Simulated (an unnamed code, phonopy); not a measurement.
TiC (Fm-3m): a volume series of phonon spectra. Symmetry: Fm-3m, No. 225, cubic system. Conventional cell: a = 4.261 Å, b = 4.261 Å, c = 4.261 Å, α = 90.00°, β = 90.00°, γ = 90.00°. Nearest to Ti lie 6 C at 2.13 Å. C has 6 Ti at 2.13 Å nearest. Farther neighbours are not listed. The calculation used DFT LDA, scalar-relativistic, plane waves, PAW; PAW set soft_1 in the unnamed code and phonopy 4.10.0, with cutoff 420 eV, 16×16×16 k-mesh, Methfessel-Paxton occupations, smearing width 0.2 eV, search for lower states off, 4×4×4 q-mesh, PAW set soft 1 in one of its runs. The volume expansion coefficient at 300 K is 16.39 1e-6/K, the isothermal bulk modulus at 300 K is 271.8 GPa and the C_P at 300 K is 16.91 J/mol-atom/K. The Grüneisen parameter at 300 K is 1.56. The mean mode Grüneisen parameter at 300 K is 1.53. It took 15 runs, 10 min in all on 8 threads of Arm Neoverse V2, shared host (the runs of this entry). Near room temperature TiC expands by 16.4 × 10⁻⁶/K in volume by LDA, with C_P = 16.9 J/(mol K) per mole of atoms and B_T = 272 GPa. C_P at room temperature is 68 % of the classical 3R an atom, so the stiffest modes are still partly frozen out. The database entry behind the starting cell differs from later determinations by our own check (0.1 to 0.3 % short, probably kX units). The fit leaves out the electrons' free energy, which adds to C_P and to the expansion of a metal at high temperature.

[Hosts, paths, dates, database ids (printed as entryN), source tags and the programs' standing remarks are cut or masked in the printed files.]

[A step with changed settings may run another functional than the one named; its input shows which.]
